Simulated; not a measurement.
# V_Br (site 1) (0) in a 72-atom cell of SrBr2 (Pnma), part 2 of 2

One charge state (0) of a vacancy in SrBr2 (Pnma), run in a cell of 72 host atoms with 1 Br taken out.

Plane-wave PAW DFT, PBEsol; relaxation and single points of a defect supercell.

So far: The structure; Relaxing the atoms, PBEsol.

**3. Single point**

Level of this step: plane-wave PAW DFT, PBEsol; single point of a neutral defect supercell on the structure relaxed with PBEsol; PAW set soft_1.

The relaxed structure is kept and the sampling changed to a 2×2×2 shifted mesh. This run also reports how far each state near the gap is spread, and the spin density at the nuclei.

The sampling is now a 2×2×2 shifted mesh.

File q0_M1.point/input.yaml:

```yaml
crystal:
  checkpoint: "../q0_M1.relax.run"
  host: checkpoint
basis:
  ecutwfc: 420
  xc_grid: 2
hamiltonian:
  xc: pbesol
  pseudopotentials: { kind: paw, paw: { folder: soft_1 }, xc_functional: pbe }
kpoints:
  mp_grid: { grid: [2, 2, 2], shift: [0.5, 0.5, 0.5] }
magnetization:
  spin_polarized: true
  initial_magnetization: 1
  spin_locking: { lock_magnetization: hard }
scf:
  occupations: { method: fermi_dirac, width: 0.01 }
  max_iter: 80
output:
  forces: true
  eigenvalues: true
  charged_corrections:
    epsilon: [3.26, 3.26, 3.29]
    static_epsilon: [6.43, 6.55, 6.35]
    defect_position: [0.624914, 0.416667, 0.440036]
  eigenstates: { localisation: true }
  populations: true
  efg: {}
checkpoint:
  read: "../q0_M1.relax.run"
  write: "../q0_M1.point.run"
  compress: false
  write_wavefunctions: false
  write_every: 100000
```

Launch:

```bash
$ dft run input.yaml --threads 4 --pin off --max-ram 15073MiB --backend cpu --events-out ev --progress --plain --runs-dir out
```

Numbers of over 12 decimals in the logs are rounded to 6 here.

What it wrote:

```text
[...]
crystal.checkpoint: the structure is that of <dir>, a `relax` run, at its step 4: its result, under pbesol at a charge of 0 e; 71 atoms read, 0 with a starting moment; crystal.structure_sha256 for this input is
Sr: output.efg is read without spin–orbit coupling, which moves field gradients at and beside such atoms by some per cent and up to a factor of two; PAW files take it under magnetization.noncollinear and magnetization.spin_orbit
[...]
Crystal: 71 atoms, lattice volume = 2431.172 Å³
Basis set: ecut = 420 eV, 47533 PW (Γ), exchange–correlation on 160×192×216 points (8 copies of the dense FFT grid, shifted against one another)
Bands: 356, of which v1, the nominal top of the filled ones, is band 285 counted from 1 (284 counted from 0)
Symmetry: 1 space group operations
[...]
k-points: 4 of 8 (time reversal used)
[...]
Starting moments: Σ|m| = 1 μB on 71 of 71 sites; this step starts from the density that it was given
[...]
SCF iter   4: F=-212578.764282 eV  HF=-212578.764282 eV  |F-HF|=2.85e-9  |Δ(HF+E_count)|=   2.33e-8  Δρ=2.94e-7 (↑2.44e-7 ↓2.94e-7)  dr2=1.39e-8  dr2_m=2.40e-10  M=1.000 μB ∫|m|=1.019 μB  ethr=1.76e-11  ⟨swp⟩=11.0  Hψ=12700  notcnv=0
SCF 1 converged in 4 iterations: F = -212578.764282 eV  dr2 = 1.39e-8
[...]
SCF converged after 4 iterations
Magnetization: 1.0000 μB (285.0000 up, 284.0000 down)
Absolute magnetization: 1.0182 μB (∫|ρ↑−ρ↓|, with the PAW one-centre terms)
[...]
Per-site moments (μB) at R_I (Å): [(0.000171105, 1.255056), (0.00182138, 1.253921), (0.000483566, 1.253920), [... 68 left out ...]
Free energy (F): -212578.764282 eV
[...]
Internal energy: -212578.764282 eV  (E = F + TS)
E sigma→0 (E₀):  -212578.764282 eV
Fermi energy:    6.727247 (↑ 6.942345, ↓ 4.905979) eV
[...]
--- Forces (eV/Å), atoms counted from 1 ---
  atom   1  Sr    -0.00397449     0.00183734     0.00827678
  atom   2  Sr     0.00400169     0.00176090    -0.00019531
  [... 1 atom left out ...]
  atom   4  Sr    -0.01140534     0.00307697    -0.00397068
  atom   5  Br     0.00573744    -0.00344612     0.00041053
  [... 5 atoms left out ...]
  atom  11  Br     0.00411047     0.00047318     0.00308387
  [... 16 atoms left out ...]
  atom  28  Sr    -0.00853700    -0.00475261    -0.01113383
  atom  29  Br     0.00310217     0.00405014    -0.00087023
  atom  30  Br    -0.00182024    -0.00117859     0.00443312
  [... 3 atoms left out ...]
  atom  34  Br     0.00460236    -0.00448079     0.00591221
  [... 1 atom left out ...]
  atom  36  Sr    -0.00231935     0.00189590    -0.00483782
  [... 4 atoms left out ...]
  atom  41  Br     0.00379450     0.00190142    -0.00681437
  [... 5 atoms left out ...]
  atom  47  Br    -0.00092220     0.00520931    -0.00215982
  [... 24 atoms left out ...]
  max |Σ_I F_I| component: 5.47e-5 eV/Å
--- PAW observables at the nuclei: V_zz in 10²¹ V/m², potentials from the cell's mean, atoms counted from 1 ---
  [... 6 lines on atoms farther from the defect left out ...]
  atom   4  Sr V_zz =    +2.043858   η = 0.7325   by run symmetry: allowed
            electrostatic potential = -5505.483028 V   contact ρ = 413724.537973 e/Å³   contact ρ_s (e/Å³): all electrons +2.293342, valence +2.280070
  atom   5  Br V_zz =    +3.205067   η = 0.4339   by run symmetry: allowed
[...]
atom  11  Br V_zz =    +4.122855   η = 0.4021   by run symmetry: allowed
[...]
atom  28  Sr V_zz =    +2.060134   η = 0.7139   by run symmetry: allowed
[...]
atom  29  Br V_zz =    +3.195579   η = 0.4420   by run symmetry: allowed
[...]
atom  30  Br V_zz =    +2.771777   η = 0.4719   by run symmetry: allowed
[...]
atom  34  Br V_zz =    +4.116470   η = 0.4030   by run symmetry: allowed
[...]
atom  36  Sr V_zz =    +2.605236   η = 0.1603   by run symmetry: allowed
[...]
atom  41  Br V_zz =    +2.822318   η = 0.2425   by run symmetry: allowed
[...]
atom  47  Br V_zz =    -4.560164   η = 0.0911   by run symmetry: allowed
[...]
--- Band table (eV; the first three rows and the last of 8) ---
[...]
[... further k-points left out ...]
--- Löwdin populations: 71 sites ---
  site symbol       q [e]    m [muB]
     0     Sr      8.4072     0.0002
     1     Sr      8.4084     0.0016
  [... 1 atom left out ...]
     3     Sr      8.5194     0.1615
     4     Br      7.6821     0.0037
  [... 5 atoms left out ...]
    10     Br      7.6801     0.0125
  [... 16 atoms left out ...]
    27     Sr      8.5201     0.1622
    28     Br      7.6821     0.0038
    29     Br      7.6813     0.0126
  [... 3 atoms left out ...]
    33     Br      7.6801     0.0125
  [... 1 atom left out ...]
    35     Sr      8.5103     0.1475
  [... 4 atoms left out ...]
    40     Br      7.6812     0.0036
  [... 5 atoms left out ...]
    46     Br      7.6833     0.0009
  [... 24 atoms left out ...]
  spilling = 0.010343 (of n_electrons = 569.000000)
```

It took 11 min on 4 threads of Arm Neoverse V1, shared host; peak memory 12 GiB; 43 min of CPU time.

Under PBEsol at a 2×2×2 shifted mesh the largest force component on this structure is 0.01 eV/Å.

From eigenstates.tsv, first k-point; energies on the run's zero. The participation number counts the atoms that a state is spread over, of 71; bands count from 0.

```
spin  band  energy (eV)  occupation  participation  largest share on  share
down   278        2.541        1.00           27.7              Br59   0.10
down   279        2.546        1.00           35.6               Br9   0.06
down   280        2.558        1.00           32.9              Br57   0.08
down   281        2.568        1.00           36.1              Br35   0.06
down   282        2.585        1.00           31.9              Br33   0.07
down   283        2.638        1.00           40.0              Br59   0.05
down   284        7.172        0.00           11.2              Sr28   0.16
down   285        7.697        0.00           58.2              Sr28   0.05
down   286        7.765        0.00           52.2              Sr36   0.05
down   287        7.798        0.00           57.4              Sr36   0.04
down   288        7.854        0.00           57.6              Sr36   0.04
  up   279        2.545        1.00           35.9               Br9   0.06
  up   280        2.557        1.00           33.1              Br57   0.08
  up   281        2.567        1.00           36.2              Br35   0.06
  up   282        2.584        1.00           31.8              Br33   0.07
  up   283        2.637        1.00           39.9              Br59   0.05
  up   284        6.282        1.00            6.1              Sr28   0.23
  up   285        7.598        0.00           40.6              Sr28   0.08
  up   286        7.675        0.00           34.4              Sr36   0.08
  up   287        7.740        0.00           34.7              Sr36   0.11
  up   288        7.820        0.00           58.1              Sr28   0.03
  up   289        7.849        0.00           49.1              Sr27   0.04
```

Under PBEsol at the first k-point of a 2×2×2 shifted mesh, the highest filled state is spin up, spread over 6 of 71 atoms, and the lowest empty one, 0.89 eV above it, is spin down, spread over 11 of 71 atoms.

Löwdin populations of the atoms near the centre, and their excess over far atoms of the same element, which can also hold differences between inequivalent host sites (the log counts sites from 0):

```
atom  distance from the centre (Å)  electrons  excess
Sr28                          2.98      8.520   0.113
 Sr4                          2.98      8.519   0.112
Sr36                          3.00      8.510   0.103
Br11                          3.78      7.680   0.000
Br34                          3.79      7.680   0.000
Br41                          3.82      7.681   0.001
Br30                          3.83      7.681   0.001
Br29                          4.03      7.682   0.002
```

The largest moments in the atoms' spheres: Sr28 0.04, Sr4 0.04, Sr36 0.04, Br11 0.01, Br34 0.01, Br30 0.01 μB.

Contact couplings A = (2/3) μ0 ge μB gN μN ρs / (2S h), for each element's most abundant magnetic isotope:

```
atom  isotope  distance from the centre (Å)  contact spin density (e/Å³)  A (MHz)
Br11     79Br                          3.78                        0.881    146.6
Br34     79Br                          3.79                        0.877    146.1
Br30     79Br                          3.83                        0.557     92.7
Sr28     87Sr                          2.98                         2.31    -66.4
 Sr4     87Sr                          2.98                         2.29    -66.0
Sr36     87Sr                          3.00                         1.92    -55.3
Br41     79Br                          3.82                        0.280     46.7
Br29     79Br                          4.03                        0.174     29.0
 Br5     79Br                          4.03                        0.174     28.9
Br47     79Br                          4.08                        0.162     26.9
```

From the caveats of place-levels on the PBEsol run of this state at a 2×2×2 shifted mesh, each cut to its opening words:

- charge 0 (1 μB): flagged: stability check not made

**4. Summary of results**

```yaml
charge: 0
total_moment: 1.00 μB, locked in the input
energy_gained_in_the_first_finished_relaxation_of_this_state_as_set_up: 0.28 eV, from the randomly displaced start
largest_displacement_from_the_ideal_sites: 0.06 Å
atoms_nearest_to_the_centre: Sr 2.98, Sr 2.98, Sr 3.00, Br 3.78, Br 3.79, Br 3.82, Br 3.83 Å
highest_filled_state_at_the_first_k_point: spin up, spread over 6 of 71 atoms
lowest_empty_state_at_the_first_k_point: 0.89 eV above it, spin down, spread over 11 of 71 atoms
largest_contact_hyperfine_coupling: 147 MHz (79Br, Br11)
```

**Reading.** At charge 0 the cell relaxes by 0.28 eV from its start (a figure that depends in part on that start) in its first finished relaxation; after the last one (PBEsol) atoms stand up to 0.06 Å from the ideal sites; at the first k-point the highest filled state is spread over 6 of 71 atoms and the lowest empty one lies 0.89 eV above it. place-levels (PBEsol) holds charge 0 at 1 μB, and puts (+1/0) at 3.69 eV and (0/−1) at 4.45 eV above the valence top, with a gap of 4.42 eV. The energy fell by 0.283 eV from the randomly displaced start; against the sites as typed, Sr28 ends farthest off, by 0.06 Å, once the mean shift is taken out. Limits: PBEsol makes the gap too small and tends to spread out bound carriers.

[Logs are printed without paths, hosts, clocks, repeated set-up lines and the standing remarks that a program may print on its own settings, such as how far it seeks lower states.]

[Hosts, paths, dates, database ids (printed as entryN), source tags and the programs' standing remarks are cut or masked in the printed files.]

[A defect's name tells the site on which it was built; relaxed atoms can leave that site.]

[For some hosts the program warned that the k-mesh of the response run may be too coarse for force constants and the static dielectric constant; such warnings are not shown here.]
